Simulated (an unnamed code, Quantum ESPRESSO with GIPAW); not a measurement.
# Which form of Cs2Se? 133Cs NMR of its polymorphs

All values are calculated: GIPAW with PBEsol, plane-wave PAW files from pslibrary 1.0.0 recipes, without spin-orbit coupling and without the macroscopic shape term, which differs by a few ppm between crystals (Quantum ESPRESSO with GIPAW, a patched development version); field gradients by the unnamed code, PAW set soft_2.

Some cells are computed entries of the Materials Project and may be hypothetical forms.

2 structures of Cs2Se from crystal databases, some of which may be hypothetical or stable only far from ambient conditions:

```csv
form,space group,atoms in the primitive cell,its edges (Å),geometry,Cs sites
A,R-3m,3,"5.97, 5.97, 5.97",atoms relaxed,CsSe4 (2 atoms)
B,P6_3/mmc,6,"6.07, 6.07, 8.21",atoms relaxed,CsSe6 (2 atoms); CsSe5 (2 atoms)
```

One of them gives these 133Cs lines:

```csv
σ_iso (ppm),relative area,span (ppm),|C_Q| (MHz),η_Q
4874,1,4,0.01,0.00
```

**Question.** Which form is it?

Form A (R-3m). The calculated lines of all forms:

```csv
form,σ_iso (ppm),relative area,span (ppm),|C_Q| (MHz),η_Q
A,4874,1,4,0.01,0.00
B,5324,1,73,0.58,0.00
B,4869,1,664,0.23,0.00
```

What tells it apart: from B, the number of sites (1 against 2).

Wall times in the study that this comes from, which may hold more runs than are used here (PBEsol, Cs2Se), on shared hosts:

| program | run | atoms | k-mesh | cutoff | hardware | wall time |
| --- | --- | --- | --- | --- | --- | --- |
| unnamed code | SCF and fields at the nuclei | 6 | 5×5×4 | 420 eV | 4 threads of Intel Xeon Platinum 8375C at 2.90GHz (Ice Lake) | 2.3 s |
| unnamed code | SCF and fields at the nuclei | 3 | 6×6×6 | 420 eV | 4 threads of AMD EPYC 9R45 (Zen 5) | 0.74 s |

Each time is that of one step. Some steps read the files of earlier runs, which need not all be listed here.

[Logs are printed without paths, hosts, clocks, repeated set-up lines and the standing remarks that a program may print on its own settings, such as how far it seeks lower states.]

[Hosts, paths, dates, database ids (printed as entryN), source tags and the programs' standing remarks are cut or masked in the printed files.]

[This study's Quantum ESPRESSO runs used a patched development version (8.0dev).]
